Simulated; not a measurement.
# Lattice dynamics of CeC2 (I4/mmm), part 2 of 2

Task: relax CeC2 (I4/mmm), then find its harmonic phonons.

DFT PBEsol, scalar-relativistic, plane waves, PAW.

So far. Step 4 (Relaxing to small forces for the phonons): The largest force component left is 0.0062 meV/Å and the pressure is 0.000 GPa, within the tolerances set. The cell now holds 14.27 Å³/atom. Step 5 (Zone-centre response): Before it was imposed, the acoustic sum rule was missed by 2.4e-4 eV/Å². Small misses are needed for a sound result but don't prove that mesh and cutoff are converged. The lowest optical mode is real, 334 cm⁻¹. The relaxed cell has a = 3.702, c = 6.247 Å (conventional setting).

### 6. The dispersion

Stability and thermal properties need the whole zone. Linear response on a 4×4×4 q mesh gives force constants as far as a supercell of that size would.

Contents of input.yaml:

```yaml
crystal:
  lattice:
    - [-1.8511439244, 1.8511439244, 3.1233716128]
    - [1.8511439244, -1.8511439244, 3.1233716128]
    - [1.8511439244, 1.8511439244, -3.1233716128]
  atoms:
    - { symbol: Ce, position: [0.0, 0.0, 0.0] }
    - { symbol: C, position: [0.3948862179, 0.3948862179, 0.0] }
    - { symbol: C, position: [0.6051137821, 0.6051137821, 0.0] }
kpoints:
  mp_grid: { grid: [16, 16, 16] }
hamiltonian:
  xc: pbesol
scf:
  occupations: { method: methfessel_paxton, width: 0.2 }
output:
  eigenvalues: true
phonons:
  method: dfpt
  qmesh: [4, 4, 4]
  temperatures: { t_max: 1000, t_step: 50 }
  qpath:
    path:
      - [[0.0, 0.0, 0.0], [0.0, 0.0, 0.5], [0.25, 0.25, 0.25], [0.0, 0.5, 0.0], [0.0, 0.0, 0.0], [0.5, 0.5, -0.5], [0.33781588, 0.66218412, -0.33781588]]
      - [[-0.33781588, 0.33781588, 0.33781588], [0.0, 0.0, 0.0]]
      - [[0.0, 0.0, 0.5], [-0.17563176, 0.17563176, 0.5]]
      - [[0.5, 0.5, -0.17563176], [0.5, 0.5, -0.5]]
    npoints: 10
```

Command:

```console
> dft run input.yaml --threads 8 --pin off --max-ram 14336MiB --backend cpu --events-out ev --progress --plain --runs-dir out
```

Numbers of over 12 decimals in the logs are rounded to 6 here.

Output:

```text
Warning: phonons: the dynamical matrix that this run interpolates holds no multipole term above the dipole-dipole one, and a site of this crystal is no centre of inversion, so its interpolated transverse optical and acoustic branches and sound speeds can stay off near Gamma, and the density of states and the thermodynamics with them. What a run solves at a wave vector of phonons.qpoints, Gamma apart, where the deck admits one, is free of this, and under fd what a larger phonons.supercell samples
[...]
Crystal: 3 atoms, lattice volume = 42.812 Å³
Basis set: ecut = 420 eV, 831 PW (Γ), exchange–correlation on 60×60×60 points (8 copies of the dense FFT grid, shifted against one another)
Bands: 20, of which v1, the nominal top of the filled ones, is band 10 counted from 1 (9 counted from 0)
Symmetry: 16 space group operations
k-points: 349 of 4096
[...]
SCF iter   1: F=—  HF=-6983.381156 eV  |F-HF|=—  |Δ(HF+E_count)|=         —  Δρ=2.18e-1  dr2=1.64e1  ethr=3.10e-3  ⟨swp⟩=5.1  Hψ=29524  notcnv=0
[...]
SCF iter  14: F=-6978.583011 eV  HF=-6978.583011 eV  |F-HF|=1.82e-12  |Δ(HF+E_count)|=  1.82e-12  S|Δr|=    0.00e0  Δρ=4.48e-8  dr2=4.58e-13  ethr=1.00e-12  ⟨swp⟩=7.3  Hψ=29233  notcnv=0
SCF 1 converged in 14 iterations: F = -6978.583011 eV  dr2 = 4.58e-13
[...]
SCF iter   1: F=—  HF=-6978.583011 eV  |F-HF|=—  |Δ(HF+E_count)|=         —  Δρ=4.20e-7  dr2=3.60e-11  ethr=1.16e-8  ⟨swp⟩=3.6  Hψ=54878  notcnv=0
eigensolver tolerance schedule: the retry pair's looser diagonalisation over-reported the residual by 64542.91 of it (diagonalisation noise at 0.32 of the residual, at the tolerance the schedule requests for it); recorded, not acted on — ethr = c·dr2/N_el stays at c = 1.0e-1
[...]
SCF iter   2: F=-6978.583011 eV  HF=-6978.583011 eV  |F-HF|=7.28e-12  |Δ(HF+E_count)|=   4.42e-9  S|Δr|=    0.00e0  Δρ=1.57e-7  dr2=4.74e-12  ethr=1.00e-12  ⟨swp⟩=3.8  Hψ=31819  notcnv=0
SCF 2 converged in 2 iterations: F = -6978.583011 eV  dr2 = 4.74e-12
phonons: the bands overlap, so this run is a metal and interpolates without the dipole-dipole term. If the crystal is really an insulator or semiconductor, its LO-TO splitting is missing
NSCF: frozen V_eff on 349 k-points
[...]
DFPT response loops at q = (0, 0, 0) (fractional): preconditioner auto → Kerker (q_TF=auto, 2.403 Å⁻¹) (partly filled bands, converged f_vac=0.003); β = 1.00, the filter's whole step (`scf.mixing.beta` (0.50) is not read by the response loops under this deck's `scf.mixing.preconditioner`; to damp them name `kerker` or `kerker_dos`, under which they read `scf.mixing.beta`, and type it under 1.00, their step now; both keys bind the ground state too); Broyden in place of MSR1
[...]
SCF converged after 14 iterations
[...]
Free energy (F): -6978.583011 eV
[...]
Internal energy: -6978.603533 eV  (E = F + TS)
E sigma→0 (E₀):  -6978.588142 eV
Entropy (-TS):   0.020522 eV (6.841 meV/atom)
Fermi energy:    12.605800 eV
[...]
--- Band table (eV; the first three rows and the last of 349) ---
  k-point 0: bands = [... 6 lower, 7.8532, 9.6105, 9.6105, 12.2476, 12.2476, 12.8447, 13.1170, 13.2995, ... 6 higher]
  k-point 1: bands = [... 6 lower, 7.8066, 9.3317, 9.5941, 12.0368, 12.3760, 12.9530, 13.0217, 13.3212, ... 6 higher]
  k-point 2: bands = [... 6 lower, 7.7039, 8.7715, 9.5685, 11.6168, 12.6345, 12.9482, 13.0986, 13.2438, ... 6 higher]
  k-point 348: bands = [... 6 lower, 9.4446, 9.4446, 10.1542, 11.7072, 13.1511, 13.1657, 13.2045, 13.2400, ... 6 higher]
--- Phonons (Γ-DFPT): 4 representative perturbations + reference (Σ response iterations 19) ---
  ASR residual: 1.127e-5 → 0.000e0 eV/Å²; symmetrization residual: 4.316e-7 eV/Å²
  ASR residual per site (eV/Å²): 1.10e-5 1.13e-5 1.13e-5
  Γ frequencies (cm⁻¹): 0.00 0.00 0.00 334.34 334.34 337.77 337.77 391.73 1532.49
--- Phonons (arbitrary-q DFPT): 13 irreducible q on the 4×4×4 mesh ---
  q = [0.0000, 0.0000, 0.0000] (star 1, of the zone-centre solve; hermiticity 1.58e-8, symmetrization 1.28e-14): -0.00 -0.00 0.00 334.34 334.34 337.77 337.77 391.73 1532.49
  q = [0.0000, 0.0000, 0.2500] (star 4, 4 solved perturbations in 6672 linear systems a pass and spin channel, the states on 2176 of 4096 k-point pairs; hermiticity 3.37e-8, symmetrization 5.03e-14): 49.19 67.06 115.23 323.47 327.11 360.12 372.26 375.84 1513.69
[...]
q = [0.0000, 0.2500, 0.0000] (star 8, 6 solved perturbations on 2176 of 4096 k-point pairs; hermiticity 3.29e-8, symmetrization 2.16e-15): 71.26 98.90 102.57 327.54 335.58 346.29 351.90 391.72 1511.51
[...]
sum rule: each row above includes the acoustic sum rule's correction from the zone centre's row sums; it moved no ω² by more than (0.51 cm⁻¹)²
  mesh force constants: q→R imaginary residual 5.51e-19; ASR residual 1.127e-5 → 0.000e0 eV/Å²; symmetrization residual 2.132e-14 eV/Å²
  interpolated dispersion: 94 rows × 9 modes
  density of states and harmonic sums: on the 20×20×24 q-mesh, interpolated from the force constants of a 4×4×4 supercell (no non-analytic term)
  largest difference from the sums on the solved wave vectors: F 1.30e-2 eV, S 1.67e-5 and C_V 3.78e-6 eV/K
  zero-point energy: 0.221046 eV/cell   skipped modes (ω ≤ 0): 13, of them read as no rigid motion or as one in doubt: 10 (2.708e-3 modes/cell left out, lowest -8.21 cm⁻¹)   left out of the sums: 3.36e-4 of the cell's modes: C_V's classical limit lies that fraction below 3 k_B per atom; for a crystal, a wire or a layer, F and S can be off by more, and a phonons.interpolated_qmesh denser along its periods is the remedy for the sampling
```

It took 25 min on 8 threads of Arm Neoverse V2, shared host; peak memory 8.1 GiB; 3.1 h of CPU time.

Numbers from this step:

* sum-rule residual before enforcement: 1.13e-5 eV/Å²
* lowest frequency on the path: -8.784 cm⁻¹
* highest frequency on the path or at a solved wavevector: 1532 cm⁻¹
* lowest mode on the q mesh (acoustic modes at Γ apart): 38.89 cm⁻¹

Frequencies (cm⁻¹) solved at each irreducible wavevector; negative means imaginary. Frequencies by wavevector, by row:

| q in reciprocal lattice units | star | mode 1 | mode 2 | mode 3 | mode 4 | mode 5 | mode 6 | mode 7 | mode 8 | mode 9 |
| --- | --- | --- | --- | --- | --- | --- | --- | --- | --- | --- |
| 0 0 0 | 1 | 0 | 0 | 0 | 334.3 | 334.3 | 337.8 | 337.8 | 391.7 | 1532 |
| 0 0 0.25 | 4 | 49.2 | 67.1 | 115.2 | 323.5 | 327.1 | 360.1 | 372.3 | 375.8 | 1514 |
| 0 0 -0.5 | 2 | 90.6 | 113.9 | 146 | 317 | 342.2 | 355.1 | 355.3 | 397.6 | 1472 |
| 0 0.25 0 | 8 | 71.3 | 98.9 | 102.6 | 327.5 | 335.6 | 346.3 | 351.9 | 391.7 | 1512 |
| 0 0.25 0.25 | 16 | 113.6 | 115.8 | 132.4 | 323.4 | 329.4 | 365.6 | 370.7 | 392.9 | 1480 |
| 0 -0.5 0 | 4 | 93.6 | 113.6 | 149.2 | 329.8 | 345.6 | 347.7 | 364.5 | 403.4 | 1477 |
| 0 -0.5 0.25 | 8 | 78.6 | 106.6 | 144.6 | 315.1 | 340.9 | 368.7 | 377 | 400 | 1483 |
| 0.25 0.25 0.25 | 2 | 122.7 | 122.7 | 137.4 | 315.9 | 315.9 | 400.5 | 407.6 | 407.6 | 1476 |
| 0.25 0.25 -0.25 | 2 | 38.9 | 38.9 | 147.7 | 319.1 | 319.1 | 371.9 | 371.9 | 398.1 | 1496 |
| 0.25 -0.5 -0.5 | 8 | 92.1 | 102.1 | 143.5 | 319.1 | 319.3 | 347.3 | 354.2 | 377.4 | 1460 |
| 0.25 -0.25 0.25 | 4 | 78 | 100.9 | 128.9 | 313.5 | 322.8 | 342.9 | 358.8 | 376.2 | 1489 |
| 0.25 -0.25 -0.5 | 4 | 112.7 | 117 | 117.6 | 309.5 | 323.5 | 329.3 | 346.1 | 375.6 | 1460 |
| -0.5 -0.5 -0.5 | 1 | 90.7 | 90.7 | 135.6 | 316.9 | 316.9 | 341.5 | 342.5 | 342.5 | 1455 |

Interpolated from a 4×4×4 q mesh. The phonon branches at the labelled points (cm⁻¹):

| point | branch 1 | branch 2 | branch 3 | branch 4 | branch 5 | branch 6 | branch 7 | branch 8 | branch 9 |
| --- | --- | --- | --- | --- | --- | --- | --- | --- | --- |
| Γ | 0 | 0 | 0 | 334 | 334 | 338 | 338 | 392 | 1532 |
| halfway | 49 | 67 | 115 | 324 | 327 | 360 | 372 | 376 | 1514 |
| X | 91 | 114 | 146 | 317 | 342 | 355 | 355 | 398 | 1472 |
| halfway | 114 | 121 | 138 | 315 | 326 | 377 | 383 | 406 | 1474 |
| P | 123 | 123 | 137 | 316 | 316 | 400 | 408 | 408 | 1476 |
| halfway | 112 | 116 | 144 | 321 | 331 | 381 | 388 | 402 | 1478 |
| N | 94 | 114 | 149 | 330 | 346 | 348 | 364 | 403 | 1477 |
| halfway | 71 | 99 | 103 | 328 | 336 | 346 | 352 | 392 | 1512 |
| Γ | 0 | 0 | 0 | 334 | 334 | 338 | 338 | 392 | 1532 |
| halfway | 39 | 39 | 148 | 319 | 319 | 372 | 372 | 398 | 1496 |
| M | 91 | 91 | 136 | 317 | 317 | 342 | 342 | 342 | 1455 |
| halfway | 98 | 102 | 129 | 315 | 322 | 330 | 334 | 362 | 1451 |
| S | 104 | 109 | 116 | 306 | 320 | 333 | 354 | 372 | 1457 |
| jump to S0 | 104 | 109 | 116 | 306 | 320 | 333 | 354 | 372 | 1457 |
| halfway | 42 | 88 | 121 | 319 | 337 | 342 | 344 | 377 | 1516 |
| Γ | 0 | 0 | 0 | 334 | 334 | 338 | 338 | 392 | 1532 |
| jump to X | 91 | 114 | 146 | 317 | 342 | 355 | 355 | 398 | 1472 |
| halfway | 94 | 125 | 141 | 322 | 340 | 343 | 351 | 391 | 1472 |
| R | 104 | 129 | 129 | 319 | 336 | 337 | 338 | 381 | 1468 |
| jump to G′ | 104 | 129 | 129 | 319 | 336 | 337 | 338 | 381 | 1468 |
| halfway | 104 | 105 | 124 | 316 | 319 | 322 | 340 | 369 | 1452 |
| M | 91 | 91 | 136 | 317 | 317 | 342 | 342 | 342 | 1455 |

The phonon branches as a text plot (rows in cm⁻¹; labels by their first letter):

```
   1500 |********************************        **********
   1436 |                                ********          ******
   1372 |
   1308 |
   1244 |
   1179 |
   1115 |
   1051 |
    987 |
    922 |
    858 |
    794 |
    730 |
    666 |
    601 |
    537 |
    473 |
    409 |**** ***************************          *********
    344 |********************************************************
    280 |                                    ****           *
    216 |
    152 |     *****************       ********  ****    ****  ***
     88 | ***********  ***********   *   ************** *********
     23 |*****                   ********          *****
         Γ        X  P      N      Γ       M  S|S     Γ|X R|G   M
```

Tetrahedra on a 20×20×24 mesh, mean over bins of 20 cm-1. Interpolated from a 4×4×4 q mesh. The phonon density of states by wavenumber; read off at these points:

| wavenumber (cm⁻¹) | phonon density of states (1/cm⁻¹/cell) |
| --- | --- |
| -10 | 4.0e-5 |
| 50 | 0.00577 |
| 90 | 0.0297 |
| 110 | 0.0516 |
| 150 | 0.0153 |
| 210 | 0 |
| 250 | 0 |
| 310 | 0.0298 |
| 330 | 0.0726 |
| 370 | 0.0471 |
| 410 | 0.0074 |
| 470 | 0 |
| 530 | 0 |
| 570 | 0 |
| 630 | 0 |
| 690 | 0 |
| 730 | 0 |
| 790 | 0 |
| 830 | 0 |
| 890 | 0 |
| 950 | 0 |
| 990 | 0 |
| 1050 | 0 |
| 1110 | 0 |
| 1150 | 0 |
| 1210 | 0 |
| 1270 | 0 |
| 1310 | 0 |
| 1370 | 0 |
| 1430 | 0 |
| 1470 | 0.0222 |
| 1530 | 0.00245 |

The partial phonon density of states has structure finer than the step of the table below, so its rows give means over 50 cm⁻¹, whole bins alone (the curve runs from -18.4 to 1588 cm⁻¹). Peaks (cm⁻¹: height): C 335.3: 0.0591, 1477.3: 0.0205; Ce 112.9: 0.0427.

Phonopy on the run's constants, 17x17x21 mesh, Gaussian sigma 11.5 cm-1. Interpolated from a 4×4×4 q mesh. The partial phonon density of states by wavenumber; means over each step; values in 1/cm⁻¹/cell:

| wavenumber (cm⁻¹) | C | Ce |
| --- | --- | --- |
| 50 | 8.5e-4 | 0.00634 |
| 100 | 0.00209 | 0.0328 |
| 150 | 5.7e-4 | 0.0166 |
| 200 | 8.7e-7 | 6.7e-5 |
| 250 | 9.4e-6 | 2.4e-7 |
| 300 | 0.0194 | 0.00127 |
| 350 | 0.0528 | 0.00172 |
| 400 | 0.0239 | 6.1e-4 |
| 450 | 2.4e-4 | 2.2e-6 |
| 500 | 0 | 0 |
| 550 | 0 | 0 |
| 600 | 0 | 0 |
| 650 | 0 | 0 |
| 700 | 0 | 0 |
| 750 | 0 | 0 |
| 800 | 0 | 0 |
| 850 | 0 | 0 |
| 900 | 0 | 0 |
| 950 | 0 | 0 |
| 1000 | 0 | 0 |
| 1050 | 0 | 0 |
| 1100 | 0 | 0 |
| 1150 | 0 | 0 |
| 1200 | 0 | 0 |
| 1250 | 0 | 0 |
| 1300 | 0 | 0 |
| 1350 | 0 | 0 |
| 1400 | 1.4e-5 | 0 |
| 1450 | 0.00740 | 4.6e-6 |
| 1500 | 0.0117 | 5.5e-6 |
| 1550 | 9.1e-4 | 0 |

Symmetry leaves 13 wavevectors to solve. The lowest mode among them, the acoustic zeros apart, lies at q = (0.25, 0.25, -0.25) and is real, 38.9 cm⁻¹. Between them the interpolated path dips to 9i cm⁻¹.

### 7. Outcome

```yaml
space_group_after_relaxation_within_0p01_a: I4/mmm
volume_per_atom: 14.3 Å³
electronic_character: no gap on this mesh
highest_optical_mode_at_the_zone_centre_no_lo_to_term: 1532 cm⁻¹
lowest_optical_zone_centre_mode: 334 cm⁻¹
lowest_mode_on_the_q_mesh_acoustic_modes_at_gamma_apart: 38.9 cm⁻¹
highest_frequency_on_the_path_or_at_a_solved_wavevector: 1532 cm⁻¹
imaginary_modes_on_the_4x4x4_q_mesh: none
```

What this shows: No mode is imaginary at the 13 irreducible wavevectors solved, but between them the interpolated path dips to 8.8i cm⁻¹, so stability is not settled. The optical modes at Γ span 334 to 1532 cm⁻¹. The highest mode in this list at Γ, 1532.5 cm⁻¹, is mostly motion of C (100 % of the kinetic energy). With no gap, or one that is small against the smearing, the frequencies hang on the k mesh and the smearing, most of all near Kohn anomalies. The phonon runs are without spin polarisation, although Ce often carries a moment. The 4f shell is treated without a U, so valence and screening may be off. Spin-orbit coupling is left out, which can matter for the heavy elements here. A phonon run warned that its eigensolver left some bands unconverged in a pass. These are harmonic frequencies at zero temperature: anharmonic shifts, linewidths and thermal expansion are left out.

[Logs are printed without paths, hosts, clocks, repeated set-up lines and the standing remarks that a program may print on its own settings, such as how far it seeks lower states.]

[Hosts, paths, dates, database ids (printed as entryN), source tags and the programs' standing remarks are cut or masked in the printed files.]
